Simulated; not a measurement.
**Phonons of Bi2Te3 (Tellurobismuthite, R-3m) against volume**

Wanted: Grüneisen parameters and pressure coefficients of the modes of Bi2Te3 (Tellurobismuthite, R-3m).

Calculated with an electronic-structure code; DFT PBEsol+D3(BJ), scalar-relativistic, plane waves, PAW; PAW set soft_1.

Experimental background.

“Magnetic Transition to Antiferromagnetic Phase in Gadolinium Substituted Topological Insulator Bi2Te3” (2015, pmc:4431390) quotes from earlier work for Bi2Te3, rhombohedral Bi2Te3 type (hexagonal axes) (literature value for undoped Bi2Te3): lattice constant a (a, hexagonal cell) 4.383 Å [Cited literature experimental value, quoted in the theory part as input to the …]; lattice constant c (c, hexagonal cell) 30.487 Å [Cited literature experimental value, quoted in the theory part as input to the …].

For Bi2Te3, tetradymite (bulk crystal), “Phonon mode calculations and Raman spectroscopy of the bulk-insulating topological insulator BiSbTeSe2” (2018, arxiv:1811.12168) quotes earlier work: Raman mode (Eg (low)) 35.8 cm⁻¹ [comparison value; measurement temperature not stated]; Raman mode (A1g (low)) 62.5 cm⁻¹ [comparison value; measurement temperature not stated]; Raman mode (Eg (high)) 103 cm⁻¹ [comparison value; measurement temperature not stated]; Raman mode (A1g (high)) 134 cm⁻¹ [comparison value; measurement temperature not stated].

“Revealing electrically undetectable room temperature surface-mobility of bulky topological insulators by spectroscopic techniques” (2019, arxiv:1905.01429) reports for Bi2Te3, rhombohedral tetradymite, by terahertz time-domain spectroscopy (single crystal cleaved to 6 micrometre thickness, 300 K): infrared mode (Eu infrared-active phonon (alpha phonon), TO at Gamma) 1.7 THz [Asymmetric Fano-like line; bulk spectrum extracted by transfer-matrix modelling of …].

**1. The structure**

Symmetry: R-3m, No. 166, trigonal system. Conventional cell: a = 4.386 Å, b = 4.386 Å, c = 30.497 Å, α = 90.00°, β = 90.00°, γ = 120.00°. Nearest to Te lie 6 Bi at 3.25 Å. Te has 3 Bi at 3.07 Å nearest. Bi has 6 Te at 3.07 to 3.25 Å nearest. Farther neighbours and most contacts between anions are not listed.

**2. Relaxation**

Harmonic phonons are second derivatives at a point where the forces vanish, and they are wanted at zero stress, so atoms and cell are relaxed first.

input.yaml reads:

```yaml
crystal:
  lattice:
    - [2.193, 1.2661291403, 10.1656666667]
    - [-2.193, 1.2661291403, 10.1656666667]
    - [0.0, -2.5322582807, 10.1656666667]
  atoms:
    - { symbol: Te, position: [1.0, 0.0, 0.0] }
    - { symbol: Te, position: [0.2095, 0.2095, 0.2095] }
    - { symbol: Te, position: [0.7905, 0.7905, 0.7905] }
    - { symbol: Bi, position: [0.4, 0.4, 0.4] }
    - { symbol: Bi, position: [0.6, 0.6, 0.6] }
kpoints:
  mp_grid: { grid: [9, 9, 9] }
hamiltonian:
  xc: pbesol
  dispersion: d3bj
  pseudopotentials: { kind: paw, paw: { folder: soft_1 }, xc_functional: pbe }
scf:
  occupations: { method: gaussian, width: 0.01 }
output:
  forces: true
  stress: true
  eigenvalues: true
  write_density: true
  write_potential: true
  elf: true
  volumetric_format: npy
relax:
  adjacent_minimum: "off"
  f_tol: 0.005
  max_steps: 80
  cell: { stress_tol: 0.05 }
```

On the command line:

```console
$ dft run input.yaml --threads 8 --pin off --max-ram 16384MiB --backend cpu --events-out ev --progress --plain --runs-dir out
```

Numbers of over 12 decimals in the logs are rounded to 6 here.

Log:

```text
basis.fft_grid_basis auto: the FFT boxes are laid along the combinations [[1, -1, 0], [0, 1, 0], [0, -1, 1]] of the cell's own vectors, 4.386, 10.476 and 4.386 Å long. The dense box has 30×72×30 points. Along the cell's own vectors, as sized, it would have 72×72×72, 5.76 times as many. Of the 12 symmetry operations that the crystal satisfies within crystal.symmetry.tolerance (time reversal apart; of a slab, those tha [...]
Engine: dft, aarch64-unknown-linux-gnu
Pseudopotentials: kind: paw
Pseudopotential: Te, paw, valence charge 16, recommended cutoff 420 eV (normal), soft_1/Te.paw
Pseudopotential: Bi, paw, valence charge 15, recommended cutoff 420 eV (normal), soft_1/Bi.paw
Functional definition: PBEsol
  exchange = pbesol_x
  correlation = pbesol_c
Crystal: 5 atoms, lattice volume = 169.357 Å³
Basis set: ecut = 420 eV, 3345 PW (Γ), FFT grids on a1−a2, a2, −a2+a3, exchange–correlation on 60×144×60 points (8 copies of the dense FFT grid, shifted against one another)
Bands: 47, of which v1, the nominal top of the filled ones, is band 39 counted from 1 (38 counted from 0)
Symmetry: 12 space group operations
Space group: R-3m (ITA 166), of the structure as read, at distance tolerance 5.5e-5 Å
k-points: 85 of 729
Non-local potential: Te, projectors of the file, l = 0: 2, l = 1: 2, l = 2: 2, l = 3: 1
Non-local potential: Bi, projectors of the file, l = 0: 2, l = 1: 2, l = 2: 2, l = 3: 1
PAW form: soft (Blöchl's): semilocal exchange-correlation on the pseudo side does not see the compensation charge
PAW frozen core: Te, regenerated for the run's functional, and the local potential with it (the file was generated under x = pbe(κ = 0.804, μ = 0.219515), c = pbe(β = 0.066725))
PAW frozen core: Bi, regenerated for the run's functional, and the local potential with it (the file was generated under x = pbe(κ = 0.804, μ = 0.219515), c = pbe(β = 0.066725))
PAW one-centre angular grid: Te, 590 points (default); XC on 64 Gauss nodes
PAW one-centre angular grid: Bi, 590 points (default); XC on 64 Gauss nodes
Initial density: superposition of atomic densities (chi_scale 0.1, normalization cell, long waves kept (reshape's long-wave potential 0.06 eV rms))
Initial wavefunctions: pseudopotential atomic-orbital guess
Functional: x = pbesol(κ = 0.804, μ = 0.123457), c = pbesol(β = 0.046)
SCF iter   1: F=—  HF=-45197.168106 eV  |F-HF|=—  |Δ(HF+E_count)|=         —  Δρ=1.48e-2  dr2=5.93e-1  ethr=3.10e-3  ⟨swp⟩=10.4  Hψ=18284  notcnv=0
preconditioner: auto → Resta (q_TF=auto, 2.398 Å⁻¹)  ε∞=4.2  [insulator: Δε(μ)=0.286 eV  Ē_g=8.456 eV  σ=0.010 eV  W_gap=1.00  n_scr=42 (ndim 8)  ℏωp=15.1 eV  f_vac=0.007  D(μ)=0.00/eV (n_scr^D=0)  ε∞_Penn≈4.2]
SCF iter   2: F=—  HF=-45197.088695 eV  |F-HF|=—  |Δ(HF+E_count)|=   7.94e-2  Δρ=9.14e-3  dr2=2.29e-1  ethr=7.60e-4  ⟨swp⟩=2.0  Hψ=5194  notcnv=0  defer=143
SCF iter   3: F=—  HF=-45197.040324 eV  |F-HF|=—  |Δ(HF+E_count)|=   4.84e-2  Δρ=8.36e-4  dr2=8.59e-4  ethr=2.94e-4  ⟨swp⟩=3.0  Hψ=5778  notcnv=0  defer=148
SCF iter   4: F=—  HF=-45197.040714 eV  |F-HF|=—  |Δ(HF+E_count)|=   3.90e-4  Δρ=2.50e-4  dr2=1.09e-4  ethr=1.10e-6  ⟨swp⟩=2.1  Hψ=6352  notcnv=0  defer=148
SCF iter   5: F=—  HF=-45197.040778 eV  |F-HF|=—  |Δ(HF+E_count)|=   6.34e-5  Δρ=6.95e-5  dr2=1.26e-5  ethr=1.40e-7  ⟨swp⟩=2.3  Hψ=5480  notcnv=0  defer=148
SCF iter   6: F=—  HF=-45197.040785 eV  |F-HF|=—  |Δ(HF+E_count)|=   7.79e-6  Δρ=1.86e-5  dr2=9.36e-7  ethr=1.62e-8  ⟨swp⟩=2.0  Hψ=5159  notcnv=0  defer=148
SCF iter   7: F=-45197.040786 eV  HF=-45197.040786 eV  |F-HF|=2.77e-8  |Δ(HF+E_count)|=   7.86e-7  Δρ=4.55e-6  dr2=7.41e-8  ethr=1.28e-10  ⟨swp⟩=17.5  Hψ=32451  notcnv=0
SCF 1 converged in 7 iterations: F = -45197.040786 eV  dr2 = 7.41e-8
  greatest PAW one-centre occupation: 0.998 electrons in one spin orbital (limit 2), on the Te atom at site 2 (counted from 0), in its partial waves of l = 2
relax step   1: F+E_penalty+E_count = -45197.04078612 eV  Δ(F+E_penalty+E_count) = +0.000e0 eV  max|allowed force component| = 1.249e-1 eV/Å  Δτ_max = 0.0000 Å  P = -2.656 GPa  Ω = 169.357 Å³  (7 SCF iters, dr2 threshold 1.00e-7 eV, accepted)
Crystal: 5 atoms, lattice volume = 155.379 Å³
Basis set: ecut = 420 eV, 3033 PW (Γ), FFT grids on a1−a2, a2, −a2+a3, exchange–correlation on 60×144×60 points (8 copies of the dense FFT grid, shifted against one another)
Initial density: handed on by an earlier stage of this run
Initial wavefunctions: those handed on with the density
iter 1 solved again at ethr=1.49e-5 eV; its pass at ethr=3.10e-3 eV (dr2=1.16e-2 eV) is discarded
SCF iter   1: F=—  HF=-45197.079053 eV  |F-HF|=—  |Δ(HF+E_count)|=         —  Δρ=1.67e-3  dr2=1.06e-2  ethr=1.49e-5  ⟨swp⟩=3.2  Hψ=23873  notcnv=0
preconditioner: auto → Resta (q_TF=auto, 2.432 Å⁻¹)  ε∞=4.2  [insulator: Δε(μ)=0.169 eV  Ē_g=8.798 eV  σ=0.010 eV  W_gap=1.00  n_scr=42 (ndim 8)  ℏωp=15.8 eV  f_vac=0.006  D(μ)=0.00/eV (n_scr^D=0)  ε∞_Penn≈4.2]
SCF iter   2: F=—  HF=-45197.078038 eV  |F-HF|=—  |Δ(HF+E_count)|=   1.02e-3  Δρ=1.01e-3  dr2=2.83e-3  ethr=1.37e-5  ⟨swp⟩=2.6  Hψ=4750  notcnv=0
SCF iter   3: F=—  HF=-45197.077634 eV  |F-HF|=—  |Δ(HF+E_count)|=   4.03e-4  Δρ=2.49e-4  dr2=1.80e-4  ethr=3.63e-6  ⟨swp⟩=2.9  Hψ=6159  notcnv=0
SCF iter   4: F=—  HF=-45197.077635 eV  |F-HF|=—  |Δ(HF+E_count)|=   6.77e-7  Δρ=5.43e-5  dr2=5.53e-6  ethr=2.31e-7  ⟨swp⟩=2.6  Hψ=6238  notcnv=0
SCF iter   5: F=—  HF=-45197.077639 eV  |F-HF|=—  |Δ(HF+E_count)|=   4.19e-6  Δρ=2.06e-5  dr2=6.08e-7  ethr=7.10e-9  ⟨swp⟩=2.0  Hψ=7310  notcnv=0
SCF iter   6: F=-45197.077639 eV  HF=-45197.077639 eV  |F-HF|=5.96e-8  |Δ(HF+E_count)|=   9.15e-9  Δρ=4.87e-6  dr2=4.17e-8  ethr=6.41e-10  ⟨swp⟩=11.2  Hψ=31405  notcnv=0
SCF 2 converged in 6 iterations: F = -45197.077639 eV  dr2 = 4.17e-8
relax step   2: F+E_penalty+E_count = -45197.07763935 eV  Δ(F+E_penalty+E_count) = -3.685e-2 eV  max|allowed force component| = 4.496e-1 eV/Å  Δτ_max = 0.0017 Å  P = +2.259 GPa  Ω = 155.379 Å³  energy of the carried Pulay correction = +2.075e-3 eV  (6 SCF iters, dr2 threshold 5.00e-7 eV, accepted)
Crystal: 5 atoms, lattice volume = 159.804 Å³
Basis set: ecut = 420 eV, 3117 PW (Γ), FFT grids on a1−a2, a2, −a2+a3, exchange–correlation on 60×144×60 points (8 copies of the dense FFT grid, shifted against one another)
iter 1 solved again at ethr=3.97e-6 eV; its pass at ethr=3.10e-3 eV (dr2=3.09e-3 eV) is discarded
SCF iter   1: F=—  HF=-45197.125477 eV  |F-HF|=—  |Δ(HF+E_count)|=         —  Δρ=1.35e-3  dr2=2.64e-3  ethr=3.97e-6  ⟨swp⟩=3.5  Hψ=23518  notcnv=0
preconditioner: auto → Resta (q_TF=auto, 2.421 Å⁻¹)  ε∞=4.2  [insulator: Δε(μ)=0.194 eV  Ē_g=8.623 eV  σ=0.010 eV  W_gap=1.00  n_scr=42 (ndim 8)  ℏωp=15.5 eV  f_vac=0.007  D(μ)=0.00/eV (n_scr^D=0)  ε∞_Penn≈4.2]
SCF iter   2: F=—  HF=-45197.125229 eV  |F-HF|=—  |Δ(HF+E_count)|=   2.48e-4  Δρ=7.92e-4  dr2=9.86e-4  ethr=3.38e-6  ⟨swp⟩=1.0  Hψ=3996  notcnv=0
SCF iter   3: F=—  HF=-45197.125095 eV  |F-HF|=—  |Δ(HF+E_count)|=   1.33e-4  Δρ=9.31e-5  dr2=1.53e-5  ethr=1.26e-6  ⟨swp⟩=2.0  Hψ=5421  notcnv=0
SCF iter   4: F=—  HF=-45197.125111 eV  |F-HF|=—  |Δ(HF+E_count)|=   1.56e-5  Δρ=2.80e-5  dr2=1.91e-6  ethr=1.96e-8  ⟨swp⟩=2.1  Hψ=6445  notcnv=0
iter 5 did not close the SCF: its close was put off for the readings that it lacked (scf_convergence_deferred on its scf_iter line)
SCF iter   5: F=-45197.125111 eV  HF=-45197.125111 eV  |F-HF|=4.41e-8  |Δ(HF+E_count)|=   4.50e-7  Δρ=7.03e-6  dr2=1.60e-7  ethr=2.45e-9  ⟨swp⟩=2.0  Hψ=6460  notcnv=0
SCF iter   6: F=-45197.125111 eV  HF=-45197.125111 eV  |F-HF|=9.05e-9  |Δ(HF+E_count)|=   3.27e-8  Δρ=2.47e-6  dr2=1.09e-8  ethr=2.05e-10  ⟨swp⟩=7.2  Hψ=26748  notcnv=0
SCF 3 converged in 6 iterations: F = -45197.125111 eV  dr2 = 1.09e-8
relax step   3: F+E_penalty+E_count = -45197.12511136 eV  Δ(F+E_penalty+E_count) = -4.747e-2 eV  max|allowed force component| = 4.764e-3 eV/Å  Δτ_max = 0.0539 Å  P = -0.149 GPa  Ω = 159.804 Å³  energy of the carried Pulay correction = +1.385e-3 eV  (6 SCF iters, dr2 threshold 5.00e-7 eV, accepted)
[...]
relax step   4: F+E_penalty+E_count = -45197.12676548 eV  Δ(F+E_penalty+E_count) = -1.654e-3 eV  max|allowed force component| = 1.050e-2 eV/Å  Δτ_max = 0.0054 Å  P = -0.030 GPa  Ω = 159.441 Å³  energy of the carried Pulay correction = +1.441e-3 eV  (6 SCF iters, dr2 threshold 4.02e-7 eV, accepted)
[...]
relax step   5: F+E_penalty+E_count = -45197.12690676 eV  Δ(F+E_penalty+E_count) = -1.413e-4 eV  max|allowed force component| = 5.413e-3 eV/Å  Δτ_max = 0.0039 Å  P = -0.004 GPa  Ω = 159.279 Å³  energy of the carried Pulay correction = +1.466e-3 eV  (6 SCF iters, accepted)
[...]
relax step   6: F+E_penalty+E_count = -45197.12691219 eV  Δ(F+E_penalty+E_count) = -5.427e-6 eV  max|allowed force component| = 7.034e-4 eV/Å  Δτ_max = 0.0009 Å  P = +0.000 GPa  Ω = 159.269 Å³  energy of the carried Pulay correction = +1.467e-3 eV  (6 SCF iters, accepted)
Initial wavefunctions: pseudopotential atomic-orbital guess (no wavefunctions were taken with the density)
iter 1 solved again at ethr=4.03e-7 eV; its pass at ethr=3.10e-3 eV (dr2=3.14e-4 eV) is discarded
SCF iter   1: F=—  HF=-45197.125496 eV  |F-HF|=—  |Δ(HF+E_count)|=         —  Δρ=5.90e-5  dr2=1.25e-6  ethr=4.03e-7  ⟨swp⟩=3.7  Hψ=29450  notcnv=0
preconditioner: auto → Resta (q_TF=auto, 2.422 Å⁻¹)  ε∞=4.2  [insulator: Δε(μ)=0.180 eV  Ē_g=8.641 eV  σ=0.010 eV  W_gap=1.00  n_scr=42 (ndim 8)  ℏωp=15.6 eV  f_vac=0.006  D(μ)=0.00/eV (n_scr^D=0)  ε∞_Penn≈4.2]
SCF iter   2: F=—  HF=-45197.125502 eV  |F-HF|=—  |Δ(HF+E_count)|=   5.67e-6  Δρ=2.92e-5  dr2=2.57e-7  ethr=1.60e-9  ⟨swp⟩=2.0  Hψ=7306  notcnv=0
SCF iter   3: F=—  HF=-45197.125502 eV  |F-HF|=—  |Δ(HF+E_count)|=   2.49e-7  Δρ=4.54e-6  dr2=7.12e-9  ethr=3.30e-10  ⟨swp⟩=2.0  Hψ=7310  notcnv=0
SCF iter   4: F=—  HF=-45197.125502 eV  |F-HF|=—  |Δ(HF+E_count)|=   8.91e-9  Δρ=3.90e-7  dr2=2.44e-10  ethr=9.12e-12  ⟨swp⟩=2.7  Hψ=7297  notcnv=0
iter 5 did not close the SCF: its close was put off for the readings that it lacked (scf_convergence_deferred on its scf_iter line)
SCF iter   5: F=-45197.125502 eV  HF=-45197.125502 eV  |F-HF|=1.46e-11  |Δ(HF+E_count)|=  5.82e-11  Δρ=1.03e-7  dr2=2.40e-11  ethr=1.00e-12  ⟨swp⟩=2.0  Hψ=7309  notcnv=0
SCF iter   6: F=-45197.125502 eV  HF=-45197.125502 eV  |F-HF|=7.28e-12  |Δ(HF+E_count)|=    0.00e0  Δρ=2.71e-8  dr2=1.82e-12  ethr=1.00e-12  ⟨swp⟩=5.1  Hψ=17607  notcnv=0
SCF 7 converged in 6 iterations: F = -45197.125502 eV  dr2 = 1.82e-12
relax step   7: F+E_penalty+E_count = -45197.12550239 eV  Δ(F+E_penalty+E_count) = +1.410e-3 eV  max|allowed force component| = 7.921e-4 eV/Å  Δτ_max = 0.0000 Å  P = -0.003 GPa  Ω = 159.269 Å³  stress off target by 4.30e-3 GPa  SCF on the basis re-selected at this cell (its energy is not comparable with the rows above)  (6 SCF iters)
basis re-selected at this cell: Δ(F+E_penalty+E_count) = +1.410e-3 eV, ΔP = -0.003 GPa vs the last step (what re-selecting the basis moved, of the pressure what is left beyond the Pulay correction that the steps carried, after the strain that the cell walked since its last selection, with what the two solves' SCF thresholds leave and, on support functions, any second-order correction that the steps lacked; it is no m [...]
SCF converged after 6 iterations
Free energy (F): -45197.125502 eV
Harris-Foulkes:  -45197.125502 eV  (|F-HF|=7.28e-12)
Internal energy: -45197.125502 eV  (E = F + TS)
E sigma→0 (E₀):  -45197.125502 eV
Fermi energy:    10.302494 eV
--- Per-component energies (eV) ---
  E_band       = -933.447081
  E_kinetic    = 1026.481849
  E_local      = -7277.834052  (includes V_loc(G=0)·N_el)
  E_nonlocal   = 1026.207674
  E_hartree    = 3318.623910
  E_xc         = -668.892924
  E_vxc        = -571.746309  (∫ρ·V_xc dr)
  E_paw        = -34795.605945  (= ΣΔE_a)
  E_vpaw       = -1773.804723  (= ΣTr[D̂ρ^β])
  E_aug_tail   = 0.000666  (compensation charges beyond the density's cutoff)
  E_ewald      = -7825.082077
  E_disp       = -2.328626  (pairwise vdW)
  E_core_change = 1.304022  (= ΣΔE_core)
  E_smearing   = -0.000000  (= −TS)
  E_closure    = -0.000000  (closes the sum)
  Σ components = -45197.125502   (vs F -45197.125502, Δ=0.00e0)
--- Forces (eV/Å), atoms counted from 1 ---
  atom   1  Te    -0.00000000     0.00000000     0.00000000
  atom   2  Te     0.00000000     0.00000000    -0.00006685
  atom   3  Te    -0.00000000    -0.00000000     0.00006685
  atom   4  Bi     0.00000000     0.00000000    -0.00079211
  atom   5  Bi    -0.00000000    -0.00000000     0.00079211
  max |Σ_I F_I| component: 2.31e-18 eV/Å
--- Stress (GPa, compression-positive) ---
       -0.001795       0.000000       0.000000
        0.000000      -0.001795       0.000000
        0.000000       0.000000      -0.004301
  P = ⅓ Tr σ = -0.0026 GPa (-0.026 kbar)
--- Band table (eV; the first three rows and the last of 85) ---
  k-point 0: bands = [... 35 lower, 8.2915, 9.2271, 9.2271, 10.2127, 10.3922, 10.6592, 10.6592, 12.1869, ... 4 higher]
  k-point 1: bands = [... 35 lower, 8.6884, 8.8360, 9.2592, 9.2768, 11.2746, 11.2975, 11.6390, 12.0274, ... 4 higher]
  k-point 2: bands = [... 35 lower, 8.1257, 9.0407, 9.3032, 9.6469, 11.1750, 11.5561, 11.6616, 12.5025, ... 4 higher]
  k-point 84: bands = [... 35 lower, 8.2142, 9.2947, 9.2974, 9.9017, 10.7820, 11.0022, 11.2629, 12.3184, ... 4 higher]
--- Relaxed structure (6 steps of the walk, 6 accepted, 1 SCFs on fresh bases) ---
  F+E_penalty+E_count = -45197.12550239 eV   max|allowed force component| = 7.921e-4 eV/Å   (the final SCF, on the basis selected at the relaxed cell)
  cell:  # Å, volume = 159.2693 Å³
    - [2.157892, 1.245860, 9.873749]
    - [-2.157892, 1.245860, 9.873749]
    - [0, -2.491719, 9.873749]
  atoms:
    - { symbol: Te, position: [1.0, 5.551115123125783e-17, 0.0] }
    - { symbol: Te, position: [0.207399, 0.207399, 0.207399] }
    - { symbol: Te, position: [0.792601, 0.792601, 0.792601] }
    - { symbol: Bi, position: [0.400729, 0.400729, 0.400729] }
    - { symbol: Bi, position: [0.599271, 0.599271, 0.599271] }
```

Elapsed: 43 s, on 8 threads of Arm Neoverse V1, shared host; peak memory 0.97 GiB; 5.6 min of CPU time.

The steps of the relaxation:

```csv
step,energy less that of the first step (eV),largest force component (eV/Å),pressure (GPa),volume (Å³)
1,0.0000,0.1249,-2.66,169.36
2,-0.0369,0.4496,2.26,155.38
3,-0.0843,0.0048,-0.15,159.80
4,-0.0860,0.0105,-0.03,159.44
5,-0.0861,0.0054,0.00,159.28
6,-0.0861,0.0007,0.00,159.27
7*,-0.0847,0.0008,0.00,159.27
```

Relaxation steps marked * repeat the geometry before them on a plane-wave basis chosen anew for their cell, so energy and pressure can jump there.

The run keeps the 12 symmetry operations that it works with, so distortions that break them were not tested.

```csv
"conventional cell, symmetrised",before,after,change
a (Å),4.386,4.316,-1.6 %
b (Å),4.386,4.316,-1.6 %
c (Å),30.497,29.621,-2.9 %
volume (Å³/atom),33.87,31.85,-6.0 %
```

The atoms that moved most (Å, as changes of fractional coordinates times the final cell):

```csv
atom,dx,dy,dz,length
Te2,0.000,0.000,-0.062,0.062
Te3,0.000,0.000,0.062,0.062
Bi4,0.000,0.000,0.022,0.022
Bi5,0.000,0.000,-0.022,0.022
```

Numbers from this step:

```
pressure          : -0.002631 GPa
gap on the k-mesh : 0.1795 eV
volume per atom   : 31.85 Å³
```

Electrostatic potential energy in the ac plane of the conventional cell at fractional y = 0.000, with atoms of Te and Bi within 0.2 Å of it. With pseudopotentials it is smooth inside the atoms' cores, unlike the true potential.

Ten even steps from '_' (-29 eV) to '@' (14 eV), each cell a mean:
```
++++==##@@@@@@@@@@@@%%**==++
@@@@@@@@@@%%%%%%%%%%@@@@@@@@
@@@@@@@@@@%%%%%%%%@@@@@@@@@@
@@@@@@@@@@@@@@@@@@@@@@@@@@@@
**++--**@@@@@@@@@@@@%%++--++
++++++##%%@@@@@@@@@@%%**==++
@@@@@@@@@@%%%%%%%%%%@@@@@@@@
@@@@@@@@@@@@%%%%%%@@@@@@@@@@
**##%%@@@@@@@@@@@@@@@@%%##**
______++%%@@@@@@@@@@##--____
++**##%%@@@@%%%%@@@@@@%%**++
@@@@@@@@@@@@@@@@@@@@@@@@@@@@
@@@@@@@@@@@@%%%%@@@@@@@@@@@@
====**%%@@@@@@@@@@@@%%##++==
____..++%%@@@@@@@@@@##--____
%%%%%%@@@@@@@@%%@@@@@@@@%%%%
@@@@@@@@@@@@%%%%%%@@@@@@@@@@
@@@@@@@@@@%%%%%%%%%%@@@@@@@@
**====**%%@@@@@@@@@@%%++--++
**++==##@@@@@@@@@@@@%%**==++
@@@@@@@@@@@@@@%%@@@@@@@@@@@@
@@@@@@@@@@%%%%%%%%@@@@@@@@@@
@@@@@@@@@@%%%%%%%%%%@@@@@@@@
**++==**%%@@@@@@@@@@%%++--++
```
Columns run along a (4.3 Å; values clipped at the 3rd and 97th percentile), rows up along c (29.6 Å), edges of the conventional cell, whose origin can differ from the input's. Atoms in or near the plane, at fractional coordinates: Te at (0.00, 0.00), Te at (0.00, 0.21), Te at (0.00, 0.79), Bi at (0.00, 0.40), Bi at (0.00, 0.60).

ELF in the ac plane of the conventional cell at fractional y = 0.000, with atoms of Te and Bi within 0.2 Å of it. It is the smooth field of the valence electrons, not physical close to the nuclei.

Ten even steps from '_' (0.03) to '@' (0.58), each cell a mean:
```
++**%%@@%%==::::--**%%@@##++
----::::--++++**++==--::----
____..==**%%@@@@@@%%++::____
====----++##%%%%%%**==--====
==++%%@@%%==....::**@@@@**==
==++##@@%%++----==##@@%%**++
----::----==++++++==--::::--
____..--**%%@@@@@@##++::____
========**##%%%%%%**++======
----****++--::::::==****++--
======++##%%@@@@@@%%**++====
____..::++**######**==::____
____..--**##%%%%%%##==::..__
==++++++**##%%%%%%##**++++==
--==****++--::::::==****++--
====--==**%%@@@@@@##++==--==
____..--++##%%%%%%**==::____
======--====++++++==----====
--==##@@@@**--::==##@@%%**--
++**%%@@##==....::++%%@@##++
----::--++%%@@@@@@##==::::--
____..--**%%@@@@%%##++::____
====------==++++++==----====
--++##@@%%++::..--##@@%%**==
```
Columns run along a (4.3 Å), rows up along c (29.6 Å), edges of the conventional cell, whose origin can differ from the input's. Atoms in or near the plane, at fractional coordinates: Te at (0.00, 0.00), Te at (0.00, 0.21), Te at (0.00, 0.79), Bi at (0.00, 0.40), Bi at (0.00, 0.60).

(Continued in part 2 of 3.)

[Logs are printed without paths, hosts, clocks, repeated set-up lines and the standing remarks that a program may print on its own settings, such as how far it seeks lower states.]

[Hosts, paths, dates, database ids (printed as entryN), source tags and the programs' standing remarks are cut or masked in the printed files.]
